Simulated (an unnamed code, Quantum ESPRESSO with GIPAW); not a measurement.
## BaTiO3: NMR parameters from first principles

Wanted: NMR shieldings and quadrupolar couplings for each site of BaTiO3.

Program: Quantum ESPRESSO with GIPAW 8.0dev (patched build). Level of theory: DFT, PBEsol, plane-wave PAW (pslibrary 1.0.0 recipes), scalar-relativistic, GIPAW; a patched development version of the program. Results are calculated unless marked as measured.

## 1. The structure

Symmetry: P4/mmm, No. 123, tetragonal system. The conventional cell has a = 4.000 Å, b = 4.000 Å, c = 4.018 Å, α = 90.00°, β = 90.00°, γ = 90.00°. Ba has 12 O at 2.83 Å nearest. Ti has 6 O at 2.00 to 2.01 Å nearest. Nearest to O lie 2 Ti at 2.00 Å and 4 Ba at 2.83 Å. Nearest to O lie 2 Ti at 2.01 Å and 4 Ba at 2.83 Å. Farther neighbours and most contacts between anions are not listed.

The cell is an entry of the Crystallography Open Database; it need not be the form that is stable at ambient conditions.

## 2. Self-consistent run

The shielding is a linear response of the occupied states, which this run provides. It is converged far beyond what an energy needs, since the response uses the wavefunctions themselves. No empty states are asked for: the response is solved without them. The mesh has a spacing of 0.23 Å⁻¹ at most. The PAW files were made with ld1.x from the pslibrary 1.0.0 recipes, with GIPAW reconstruction switched on.

Input file scf.in:

```
&control
  calculation = 'scf'
  prefix = 'x'
  outdir = './tmp/'
  pseudo_dir = './'
/
&system
  ibrav = 0
  nat = 5
  ntyp = 3
  ecutwfc = 60
  ecutrho = 580
  nbnd = 20
/
&electrons
  conv_thr = 1.0d-10
  mixing_beta = 0.7
  electron_maxstep = 100
/
ATOMIC_SPECIES
  Ba 137.327 Ba.pbesol-spn-kjpaw_psl.1.0.0-gipaw.UPF
  Ti 47.867 Ti.pbesol-spn-kjpaw_psl.1.0.0-gipaw.UPF
  O 15.999 O.pbesol-n-kjpaw_psl.1.0.0-gipaw.UPF
CELL_PARAMETERS angstrom
  3.99980000 0.00000000 0.00000000
  0.00000000 3.99980000 0.00000000
  0.00000000 0.00000000 4.01800000
ATOMIC_POSITIONS crystal
  Ba 0.00000000 0.00000000 0.00000000
  Ti 0.50000000 0.50000000 0.50000000
  O 0.00000000 0.50000000 0.50000000
  O 0.50000000 0.00000000 0.50000000
  O 0.50000000 0.50000000 0.00000000
K_POINTS automatic
  7 7 7 1 1 1
```

Command:

```bash
$ mpirun -np 4 pw.x -nk 4 -in scf.in > scf.out
```

The log of the run:

```text
[...]
as large as its charge; the limit is 4.5
     Functions over the limit replaced by smooth ones with the moment of the charge, as mend_augmentation asks: 4
     This moves results (see INPUT_PW). Waves and levels in the save fit builds from 8.0dev_s219 on
     using ibrav=0 with symmetry is DISCOURAGED, use correct ibrav instead

     bravais-lattice index     =            0
     lattice parameter (alat)  =       7.5585  a.u.
     unit-cell volume          =     433.7935 (a.u.)^3
     number of atoms/cell      =            5
     number of atomic types    =            3
     number of electrons       =        40.00
     number of Kohn-Sham states=           20
     kinetic-energy cutoff     =      60.0000  Ry
     charge density cutoff     =     580.0000  Ry
     scf convergence threshold =      1.0E-10
     mixing beta               =       0.7000
     number of iterations used =            8  plain     mixing
     Exchange-correlation= SLA-PW-PSX-PSC
                           (   1   4  10   8   0   0   0)
[...]
Ba               10.00   137.32700     Ba( 1.00)
     Ti               12.00    47.86700     Ti( 1.00)
     O                 6.00    15.99900     O ( 1.00)

     16 Sym. Ops., with inversion, found
[...]
number of k points=    40
[...]
Dense  grid:   102107 G-vectors     FFT dimensions: (  60,  60,  60)

     Smooth grid:    27257 G-vectors     FFT dimensions: (  40,  40,  40)

     Check: negative core charge=   -0.000002

     Initial potential from superposition of free atoms

     starting charge      39.9830, renormalised to      40.0000
     Starting wfcs are   27 randomized atomic wfcs

     Self-consistent Calculation

     iteration #  1     ecut=    60.00 Ry     beta= 0.70
     Davidson diagonalization with overlap
     ethr =  1.00E-02,  avg # of iterations =  1.0

     total energy              =    -734.17457466 Ry
     estimated scf accuracy    <       2.30438121 Ry

     iteration #  2     ecut=    60.00 Ry     beta= 0.70
     Davidson diagonalization with overlap
     ethr =  5.76E-03,  avg # of iterations = 13.4

     total energy              =    -732.13367298 Ry
     estimated scf accuracy    <      25.41236382 Ry

     iteration #  3     ecut=    60.00 Ry     beta= 0.70
     Davidson diagonalization with overlap
     ethr =  5.76E-03,  avg # of iterations = 10.3

     total energy              =    -735.47165777 Ry
     estimated scf accuracy    <       0.64849707 Ry

[...]
c_bands:  5 eigenvalues not converged
     c_bands:  2 eigenvalues not converged
     c_bands:  2 eigenvalues not converged
     c_bands: 19 eigenvalues not converged on the other pools
[...]
c_bands:  1 eigenvalues not converged
     c_bands: 5 eigenvalues not converged on the other pools
[...]
c_bands:  5 eigenvalues not converged
     c_bands:  1 eigenvalues not converged
     c_bands:  1 eigenvalues not converged
     c_bands: 8 eigenvalues not converged on the other pools
[...]
total energy              =    -735.71891102 Ry
[...]
iteration # 39     ecut=    60.00 Ry     beta= 0.70
     Davidson diagonalization with overlap
     ethr =  4.21E-13,  avg # of iterations =  8.4

     total energy              =    -735.71891102 Ry
     estimated scf accuracy    <          3.2E-10 Ry

     iteration # 40     ecut=    60.00 Ry     beta= 0.70
     Davidson diagonalization with overlap
     ethr =  4.21E-13,  avg # of iterations =  4.9

     End of self-consistent calculation
     [one-electron energies left out]

!    total energy              =    -735.71891102 Ry
     total all-electron energy =    -18421.412095 Ry
     estimated scf accuracy    <          2.0E-11 Ry

     The total energy is the sum of the following terms:
     one-electron contribution =     -67.72408182 Ry
     hartree contribution      =      59.65641393 Ry
     xc contribution           =     -60.78352429 Ry
     ewald contribution        =    -207.15545774 Ry
     one-center paw contrib.   =    -459.71226110 Ry

     convergence has been achieved in  40 iterations
[...]
JOB DONE.
```

It took 1.8 min on 4 MPI ranks of Arm Neoverse V1, shared host; peak memory 0.82 GiB; 7.2 min of CPU time.

It converged in 40 cycles to an estimated accuracy of 2e-11 Ry, on 40 irreducible k-points.

## 3. Magnetic response

A uniform field breaks periodicity, so gipaw.x applies it as a wave of small q and takes the limit. It solves for the first-order states, builds the induced current and gets the field at each nucleus by Biot–Savart; the PAW spheres add what the smooth waves miss near the nuclei. pawproj makes the reconstruction use the PAW data sets' own projectors.

Input file nmr.in:

```
&inputgipaw
  job = 'nmr'
  prefix = 'x'
  tmp_dir = './tmp/'
  restart_mode = 'from_scratch'
  verbosity = 'low'
  q_gipaw = 0.01
  spline_ps = .true.
  conv_threshold = 1.0d-11
  use_nmr_macroscopic_shape = .false.
  pawproj(1) = .true.
  pawproj(2) = .true.
  pawproj(3) = .true.
/
```

Command:

```bash
$ mpirun -np 4 gipaw.x -in nmr.in > nmr.out
```

The log of the run:

```text
[banner, memory and clock lines left out]
[a note of our patched build left out]

     Parallelizing q-star over 1 images

     IMPORTANT: XC functional enforced from input :
     Exchange-correlation= PBESOL
                           (   1   4  10   8   0   0   0)
     Any further DFT definition will be discarded
     Please, verify this is what you really want

     In Ba.pbesol-spn-kjpaw_psl.1.0.0-gipaw.UPF the largest augmentation function (projectors 4 and 5, L = 2) is 20.3 times
     as large as its charge; the limit is 4.5
     Functions over the limit replaced by smooth ones with the moment of the charge, as in the saved run: 4

     Check: negative core charge=   -0.000002
[...]
projs nearly linearly dependent: l=0  n1,n2= 1, 2  s=  0.99040722
[...]
alpha_pv=    112.6679 eV

     spline_ps is .false., expect some extrapolation errors

     q-space interpolation up to    72.00 Rydberg

     GIPAW job: nmr
     NMR macroscopic correction: no
[...]
Computing the magnetic susceptibility     isolve=0    ethr=  0.1000E-10
     Starting from scratch
     k-point #    1 of    40      pool #  1    cpu time:       1.8
[...]
End of magnetic susceptibility calculation

     f-sum rule (1st term):
           -40.6223          0.0000          0.0000
             0.0000        -40.6223          0.0000
             0.0000          0.0000        -40.6271

     f-sum rule (2nd term):
            -1.0436          0.0000          0.0000
             0.0000         -1.0436          0.0000
             0.0000          0.0000         -1.0390

     f-sum rule (should be   -41.6684):
           -41.6659          0.0000          0.0000
             0.0000        -41.6659          0.0000
             0.0000          0.0000        -41.6661

[... susceptibilities left out ...]
     Contributions to the NMR chemical shifts: -------------------------------

     Macroscopic shape contribution in ppm:                    0.00
             0.0000          0.0000          0.0000
             0.0000          0.0000          0.0000
             0.0000          0.0000          0.0000

     Core contribution in ppm:

     Atom  1  Ba  pos: (  0.000000  0.000000  0.000000)  core sigma:        6128.20
     Atom  2  Ti  pos: (  0.500000  0.500000  0.502275)  core sigma:        1408.31
     Atom  3  O   pos: (  0.000000  0.500000  0.502275)  core sigma:         270.50
     Atom  4  O   pos: (  0.500000  0.000000  0.502275)  core sigma:         270.50
     Atom  5  O   pos: (  0.500000  0.500000  0.000000)  core sigma:         270.50

     Bare contribution in ppm:

     Atom  1  Ba  pos: (  0.000000  0.000000  0.000000)  bare sigma:          97.00
[...]
Atom  2  Ti  pos: (  0.500000  0.500000  0.502275)  bare sigma:        -283.21
[...]
Atom  3  O   pos: (  0.000000  0.500000  0.502275)  bare sigma:        -114.35
[...]
Atom  4  O   pos: (  0.500000  0.000000  0.502275)  bare sigma:        -114.35
[...]
Atom  5  O   pos: (  0.500000  0.500000  0.000000)  bare sigma:        -114.26
[...]
Diamagnetic contribution in ppm:

     Atom  1  Ba  pos: (  0.000000  0.000000  0.000000)  dia sigma:         -38.47
[...]
Atom  2  Ti  pos: (  0.500000  0.500000  0.502275)  dia sigma:          13.99
[...]
Atom  3  O   pos: (  0.000000  0.500000  0.502275)  dia sigma:          17.33
[...]
Atom  4  O   pos: (  0.500000  0.000000  0.502275)  dia sigma:          17.33
[...]
Atom  5  O   pos: (  0.500000  0.500000  0.000000)  dia sigma:          17.32
[...]
Paramagnetic contribution in ppm:

     Atom  1  Ba  pos: (  0.000000  0.000000  0.000000)  para sigma:       -3831.63
[...]
Atom  2  Ti  pos: (  0.500000  0.500000  0.502275)  para sigma:        -743.72
[...]
Atom  3  O   pos: (  0.000000  0.500000  0.502275)  para sigma:        -293.86
[...]
Atom  4  O   pos: (  0.500000  0.000000  0.502275)  para sigma:        -293.86
[...]
Atom  5  O   pos: (  0.500000  0.500000  0.000000)  para sigma:        -293.67
[...]
Paramagnetic US occ-occ contribution in ppm:

     Atom  1  Ba  pos: (  0.000000  0.000000  0.000000)  para_oo sigma:          -5.37
[...]
Atom  2  Ti  pos: (  0.500000  0.500000  0.502275)  para_oo sigma:          -6.46
[...]
Atom  3  O   pos: (  0.000000  0.500000  0.502275)  para_oo sigma:           2.71
[...]
Atom  4  O   pos: (  0.500000  0.000000  0.502275)  para_oo sigma:           2.71
[...]
Atom  5  O   pos: (  0.500000  0.500000  0.000000)  para_oo sigma:           2.68
[...]
Paramagnetic US L_R Q_R contribution in ppm:

     Atom  1  Ba  pos: (  0.000000  0.000000  0.000000)  para_lq sigma:        2420.41
[...]
Atom  2  Ti  pos: (  0.500000  0.500000  0.502275)  para_lq sigma:        -800.13
[...]
Atom  3  O   pos: (  0.000000  0.500000  0.502275)  para_lq sigma:        -251.64
[...]
Atom  4  O   pos: (  0.500000  0.000000  0.502275)  para_lq sigma:        -251.64
[...]
Atom  5  O   pos: (  0.500000  0.500000  0.000000)  para_lq sigma:        -251.63
[...]
Total NMR chemical shifts in ppm: ---------------------------------------
     (adopting the Simpson convention for anisotropy and asymmetry)-----------

     Atom  1  Ba  pos: (  0.000000  0.000000  0.000000)  Total sigma:        4770.16
          4773.6976         -0.0000          0.0000
            -0.0000       4773.6976          0.0000
             0.0000         -0.0000       4763.0840

     Ba      1    anisotropy:    -10.61    eta:    0.0000
[...]
Atom  2  Ti  pos: (  0.500000  0.500000  0.502275)  Total sigma:        -411.22
          -410.2140          0.0000         -0.0000
            -0.0000       -410.2140         -0.0000
            -0.0000          0.0000       -413.2382

     Ti      2    anisotropy:     -3.02    eta:    0.0000
[...]
Atom  3  O   pos: (  0.000000  0.500000  0.502275)  Total sigma:        -369.32
           -41.2850         -0.0000          0.0000
             0.0000       -537.4058         -0.0000
             0.0000         -0.0000       -529.2555

     O       3    anisotropy:    492.05    eta:    0.0248
[...]
Atom  4  O   pos: (  0.500000  0.000000  0.502275)  Total sigma:        -369.32
[... its tensor is left out ...]
     Atom  5  O   pos: (  0.500000  0.500000  0.000000)  Total sigma:        -369.06
          -528.7910          0.0000          0.0000
             0.0000       -528.7910          0.0000
             0.0000         -0.0000        -49.5864

     O       5    anisotropy:    479.20    eta:    0.0000
[...]
```

It took 9 min on 4 MPI ranks; peak memory 0.56 GiB; 36 min of CPU time.

The f-sum rule is met to 0.0025 of 41.7 (0.006 %). Converged shieldings require that this miss be small, but a small miss does not prove them. This build smooths some augmentation functions of the files as it reads them, which, it says, moves results; by how much was not measured here.

From the symmetric part of each tensor, with principal values σ11 ≤ σ22 ≤ σ33: σ_iso is their mean, the span is σ33 − σ11 and the skew 3(σ_iso − σ22)/span. (gipaw.x prints an anisotropy in another convention.)

```csv
site,atom no.,atoms in cell,σ_iso (ppm),span (ppm),skew
Ba,1,1,4770,11,-1.00
Ti,2,1,-411,3,-1.00
O(1),3,2,-369.3,496.1,0.97
O(2),5,1,-369.1,479.2,1.00
```

The macroscopic shape term is switched off. For a spherical sample the valence susceptibility of this run would add about 4 ppm to every site, a rough estimate, since the susceptibility converges slowly and lacks part of the PAW terms. Differences within the crystal don't depend on it, but shieldings of different compounds can't be compared to better than a few ppm without it.

An axis of order three or more runs through Ba, Ti and O(2), so two principal values coincide and the skew is ±1. In this run the largest span is that of O(1) (site symmetry mmm), with principal values -537.4, -529.3 and -41.3 ppm.

(Continued in part 2 of 2.)

[Banner, clock, file and message-heading lines were taken out of the pw.x and gipaw.x logs.]

[Logs are printed without paths, hosts, clocks, repeated set-up lines and the standing remarks that a program may print on its own settings, such as how far it seeks lower states.]

[Hosts, paths, dates, database ids (printed as entryN), source tags and the programs' standing remarks are cut or masked in the printed files.]

[Where no reference line passes its bar on scatter, no shift is given, so a measured shift of this compound may stand uncompared.]
